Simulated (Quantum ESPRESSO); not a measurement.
# Collinear magnetic orders of MnNi3 with Quantum ESPRESSO

Does MnNi3 prefer parallel or opposed moments, or none?

Calculated with Quantum ESPRESSO 7.5; PBE; plane waves with GBRV 1.5 PBE potentials, no spin-orbit coupling.

## 1. The starting structure

Symmetry: Pm-3m, No. 221, cubic system. Conventional cell: a = 3.593 Å, b = 3.593 Å, c = 3.593 Å, α = 90.00°, β = 90.00°, γ = 90.00°. Nearest to Mn lie 12 Ni at 2.54 Å. Nearest to Ni lie 4 Mn at 2.54 Å and 8 Ni at 2.54 Å. Farther neighbours are not listed.

The cell comes from the Crystallography Open Database.

## 2. Start 1: ferro ++++

The signs are those of the starting moments on the seeded atoms, the atoms that are given a moment.

File pw.in:

```
&CONTROL
  calculation = 'scf'
  prefix = 'pwscf'
  outdir = './tmp'
  pseudo_dir = './pseudo'
  disk_io = 'nowf'
/
&SYSTEM
  ibrav = 0
  celldm(1) = 8
  nat = 4
  ntyp = 2
  ecutwfc = 40
  ecutrho = 280
  nbnd = 48
  occupations = 'smearing'
  smearing = 'fd'
  degauss = 0.00367493
  nspin = 2
  starting_magnetization(1) = 0.2333
  starting_magnetization(2) = 0.0556
/
&ELECTRONS
  conv_thr = 8d-09
  electron_maxstep = 150
  mixing_beta = 0.3
/
ATOMIC_SPECIES
Mn     54.9380 mn_pbe_v1.5.uspp.F.UPF
Ni     58.6934 ni_pbe_v1.4.uspp.F.UPF
CELL_PARAMETERS alat
   0.8487232457225    0.0000000000000    0.0000000000000
   0.0000000000000    0.8487232457225    0.0000000000000
   0.0000000000000    0.0000000000000    0.8487232457225
ATOMIC_POSITIONS crystal
Mn      0.0000000000    0.0000000000    0.0000000000
Ni      0.0000000000    0.5000000000    0.5000000000
Ni      0.5000000000    0.0000000000    0.5000000000
Ni      0.5000000000    0.5000000000    0.0000000000
K_POINTS automatic
8 8 8 0 0 0
```

The run is started by

```bash
$ OMP_NUM_THREADS=1 mpirun -n 4 pw.x -nk 4 -in pw.in > pw.out
```

Log:

```text
Program PWSCF v.7.5 starts

     Message from routine setup:
     using ibrav=0 with symmetry is DISCOURAGED, use correct ibrav instead

     K-points division:     npool     =       4
     Subspace diagonalization in iterative solution of the eigenvalue problem:

     G-vector sticks info
     --------------------
     sticks:   dense  smooth     PW     G-vecs:    dense   smooth      PW
     Sum        1033     593    185                24837    10779    1935

     Using Slab Decomposition

     bravais-lattice index     =            0
     lattice parameter (alat)  =       8.0000  a.u.
     unit-cell volume          =     313.0172 (a.u.)^3
     number of atoms/cell      =            4
     number of atomic types    =            2
     number of electrons       =        69.00
     number of Kohn-Sham states=           48
     kinetic-energy cutoff     =      40.0000  Ry
     charge density cutoff     =     280.0000  Ry
     scf convergence threshold =      8.0E-09
     mixing beta               =       0.3000
     number of iterations used =            8  plain     mixing
     Exchange-correlation=  SLA  PW   PBX  PBC
                           (   1   4   3   4   0   0   0)

     celldm(1)=   8.000000  celldm(2)=   0.000000  celldm(3)=   0.000000
     celldm(4)=   0.000000  celldm(5)=   0.000000  celldm(6)=   0.000000

     crystal axes: (cart. coord. in units of alat)
               a(1) = (   0.848723   0.000000   0.000000 )
               a(2) = (   0.000000   0.848723   0.000000 )
               a(3) = (   0.000000   0.000000   0.848723 )

     reciprocal axes: (cart. coord. in units 2 pi/alat)
               b(1) = (  1.178240  0.000000  0.000000 )
               b(2) = (  0.000000  1.178240  0.000000 )
               b(3) = (  0.000000  0.000000  1.178240 )

     PseudoPot. # 1 for Mn read from file:
     mn_pbe_v1.5.uspp.F.UPF
     Pseudo is Ultrasoft + core correction, Zval = 15.0
     Generated by new atomic code, or converted to UPF format
     Using radial grid of  859 points,  6 beta functions with:
                l(1) =   0
                l(2) =   0
                l(3) =   1
                l(4) =   1
                l(5) =   2
                l(6) =   2
     Q(r) pseudized with  8 coefficients,  rinner =    0.950   0.950   0.950
                                                       0.950   0.950

     PseudoPot. # 2 for Ni read from file:
     ni_pbe_v1.4.uspp.F.UPF
     Pseudo is Ultrasoft + core correction, Zval = 18.0
     Generated by new atomic code, or converted to UPF format
     Using radial grid of  865 points,  6 beta functions with:
                l(1) =   0
                l(2) =   0
                l(3) =   1
                l(4) =   1
                l(5) =   2
                l(6) =   2
     Q(r) pseudized with 10 coefficients,  rinner =    0.980   0.980   0.980
                                                       0.980   0.980

     atomic species   valence    mass     pseudopotential
     Mn               15.00    54.93800     Mn( 1.00)
     Ni               18.00    58.69340     Ni( 1.00)

     Starting magnetic structure
     atomic species   magnetization
     Mn              0.233
     Ni              0.056

     48 Sym. Ops., with inversion, found

   Cartesian axes

     site n.     atom                  positions (alat units)
         1        Mn     tau(   1) = (   0.0000000   0.0000000   0.0000000  )
         2        Ni     tau(   2) = (   0.0000000   0.4243616   0.4243616  )
         3        Ni     tau(   3) = (   0.4243616   0.0000000   0.4243616  )
         4        Ni     tau(   4) = (   0.4243616   0.4243616   0.0000000  )

     number of k points=    35  Fermi-Dirac smearing, width (Ry)=  0.0037
                       cart. coord. in units 2pi/alat
        k(    1) = (   0.0000000   0.0000000   0.0000000), wk =   0.0019531
        k(    2) = (   0.0000000   0.0000000   0.1472800), wk =   0.0117188
        k(    3) = (   0.0000000   0.0000000   0.2945601), wk =   0.0117188
        k(    4) = (   0.0000000   0.0000000   0.4418401), wk =   0.0117188
        k(    5) = (   0.0000000   0.0000000  -0.5891202), wk =   0.0058594
        [... 30 further k-points ...]

     Dense  grid:    24837 G-vectors     FFT dimensions: (  40,  40,  40)

     Smooth grid:    10779 G-vectors     FFT dimensions: (  27,  27,  27)

     Check: negative core charge=   -0.000039
     Generating pointlists ...
     new r_m :   0.2476 (alat units)  1.9805 (a.u.) for type    1
     new r_m :   0.2476 (alat units)  1.9805 (a.u.) for type    2

     Initial potential from superposition of free atoms

     starting charge      62.4999, renormalised to      69.0000
     Starting wfcs are   52 randomized atomic wfcs

     Self-consistent Calculation

     iteration #  1     ecut=    40.00 Ry     beta= 0.30
     Davidson diagonalization with overlap
     ethr =  1.00E-02,  avg # of iterations =  3.8

     total energy              =   -1217.73580250 Ry
     estimated scf accuracy    <      96.01913914 Ry

     total magnetization       =     2.14 Bohr mag/cell
     absolute magnetization    =     2.15 Bohr mag/cell

     iteration #  2     ecut=    40.00 Ry     beta= 0.30
     Davidson diagonalization with overlap
     ethr =  1.00E-02,  avg # of iterations =  3.0

     total energy              =   -1237.31526330 Ry
     estimated scf accuracy    <      42.23558974 Ry

     total magnetization       =     0.25 Bohr mag/cell
     absolute magnetization    =     0.29 Bohr mag/cell

     iteration #  3     ecut=    40.00 Ry     beta= 0.30
     Davidson diagonalization with overlap
     ethr =  1.00E-02,  avg # of iterations =  3.1

     total energy              =   -1240.42461416 Ry
     estimated scf accuracy    <       2.89140072 Ry

     total magnetization       =     5.17 Bohr mag/cell
     absolute magnetization    =     5.36 Bohr mag/cell

     [... further iterations left out ...]

     iteration # 17     ecut=    40.00 Ry     beta= 0.30
     Davidson diagonalization with overlap
     ethr =  3.40E-08,  avg # of iterations =  2.1

     negative rho (up, down):  0.000E+00 1.096E-04

     total energy              =   -1241.07309927 Ry
     estimated scf accuracy    <       0.00000941 Ry

     total magnetization       =     5.07 Bohr mag/cell
     absolute magnetization    =     5.51 Bohr mag/cell

     iteration # 18     ecut=    40.00 Ry     beta= 0.30
     Davidson diagonalization with overlap
     ethr =  1.36E-08,  avg # of iterations =  1.0

     negative rho (up, down):  0.000E+00 1.092E-04

     total energy              =   -1241.07310043 Ry
     estimated scf accuracy    <       0.00000046 Ry

     total magnetization       =     5.07 Bohr mag/cell
     absolute magnetization    =     5.51 Bohr mag/cell

     iteration # 19     ecut=    40.00 Ry     beta= 0.30
     Davidson diagonalization with overlap
     ethr =  6.64E-10,  avg # of iterations =  1.0

     negative rho (up, down):  0.000E+00 1.092E-04

     total energy              =   -1241.07310054 Ry
     estimated scf accuracy    <       0.00000005 Ry

     total magnetization       =     5.07 Bohr mag/cell
     absolute magnetization    =     5.51 Bohr mag/cell

     iteration # 20     ecut=    40.00 Ry     beta= 0.30
     Davidson diagonalization with overlap
     ethr =  6.68E-11,  avg # of iterations =  1.0

     negative rho (up, down):  0.000E+00 1.090E-04

     Magnetic moment per site  (integrated on atomic sphere of radius R)
     atom   1 (R=0.248)  charge= 13.3499  magn=  3.2684
     atom   2 (R=0.248)  charge= 16.8069  magn=  0.6122
     atom   3 (R=0.248)  charge= 16.8069  magn=  0.6122
     atom   4 (R=0.248)  charge= 16.8069  magn=  0.6122

     End of self-consistent calculation

     [... lines left out ...]
     the Fermi energy is    16.9904 ev

!    total energy              =   -1241.07310059 Ry
     estimated scf accuracy    <          3.2E-09 Ry
     smearing contrib. (-TS)   =      -0.00208282 Ry
     internal energy E=F+TS    =   -1241.07101777 Ry

     The total energy is F=E-TS. E is the sum of the following terms:
     one-electron contribution =    -686.58554685 Ry
     hartree contribution      =     384.79421181 Ry
     xc contribution           =    -133.31144619 Ry
     ewald contribution        =    -805.96823655 Ry

     total magnetization       =     5.06 Bohr mag/cell
     absolute magnetization    =     5.51 Bohr mag/cell

     convergence has been achieved in  20 iterations

=------------------------------------------------------------------------------=
   JOB DONE.
=------------------------------------------------------------------------------=
```

The job ended after 27 s (4 MPI ranks of Intel Xeon Platinum 8488C (Sapphire Rapids), shared host; peak memory 0.43 GiB).

Spin moment in the atom's sphere by atom:

```csv
atom,spin moment in the atom's sphere (μB)
Mn1,3.27
Ni2,0.61
Ni3,0.61
Ni4,0.61
```

Numbers from this step:

* smearing term TS: 0.02834 eV
* magnetization: 5.064 μB
* absolute magnetization: 5.513 μB
* final state: ferromagnetic

Spin density in the ac plane at fractional y = 0.000, with atoms of Mn and Ni within 0.2 Å of it.

Values in e/Å³, 14 rows by 14 columns, each cell a mean:
```
4.5 3.1 1.0 0.3 0.1 0.0 0.0 0.0 0.0 0.0 0.1 0.4 1.6 3.6
2.1 1.3 0.5 0.2 0.1 0.0 0.0 0.0 0.0 0.0 0.1 0.2 0.7 1.6
0.5 0.4 0.2 0.1 0.0 0.0 0.0 0.0 0.0 0.0 0.0 0.1 0.2 0.4
0.1 0.1 0.1 0.0 0.0 0.0 0.0 0.0 0.0 0.0 0.0 0.0 0.1 0.1
0.0 0.0 0.0 0.0 0.0 0.0 0.1 0.2 0.1 0.0 0.0 0.0 0.0 0.0
0.0 0.0 0.0 0.0 0.0 0.1 0.5 1.1 0.4 0.1 0.0 0.0 0.0 0.0
0.0 0.0 0.0 0.0 0.1 0.4 1.4 2.0 1.1 0.2 0.0 0.0 0.0 0.0
0.0 0.0 0.0 0.0 0.0 0.2 0.7 1.4 0.5 0.1 0.0 0.0 0.0 0.0
0.0 0.0 0.0 0.0 0.0 0.0 0.2 0.4 0.1 0.0 0.0 0.0 0.0 0.0
0.1 0.1 0.0 0.0 0.0 0.0 0.0 0.1 0.0 0.0 0.0 0.0 0.1 0.1
0.3 0.3 0.1 0.1 0.0 0.0 0.0 0.0 0.0 0.0 0.0 0.1 0.2 0.3
1.4 0.9 0.4 0.1 0.0 0.0 0.0 0.0 0.0 0.0 0.1 0.2 0.5 1.0
4.0 2.6 0.9 0.3 0.1 0.0 0.0 0.0 0.0 0.0 0.1 0.4 1.3 3.1
5.1 4.0 1.4 0.3 0.1 0.0 0.0 0.0 0.0 0.0 0.1 0.5 2.1 4.5
```
Columns run along a (3.6 Å), rows up along c (3.6 Å). Atoms in or near the plane, at fractional coordinates: Mn at (0.00, 0.00), Ni at (0.50, 0.50).

Valence density in the ac plane at fractional y = 0.000, with atoms of Mn and Ni within 0.2 Å of it. It is the smooth field of the valence electrons, not physical close to the nuclei.

Ten even steps from '0' (0 e/Å³) to '9' (38 e/Å³), each cell a mean:
```
43100000000014
21000000000001
00000000000000
00000000000000
00000011000000
00000157400000
00000389710000
00000268510000
00000023100000
00000000000000
00000000000000
10000000000001
43000000000013
24100000000024
```
Columns run along a (3.6 Å), rows up along c (3.6 Å). Atoms in or near the plane, at fractional coordinates: Mn at (0.00, 0.00), Ni at (0.50, 0.50).

(Part 1 of 3 ends here.)

[Logs and program files are shortened in this print: banners, set-up blocks, solver, clock and traceback lines can be left out without a mark of their own.]

[Logs are printed without paths, hosts, clocks, repeated set-up lines and the standing remarks that a program may print on its own settings, such as how far it seeks lower states.]

[Hosts, paths, dates, database ids (printed as entryN), source tags and the programs' standing remarks are cut or masked in the printed files.]

[Where a cell is said to come from a database of computed structures, the database is the Materials Project.]
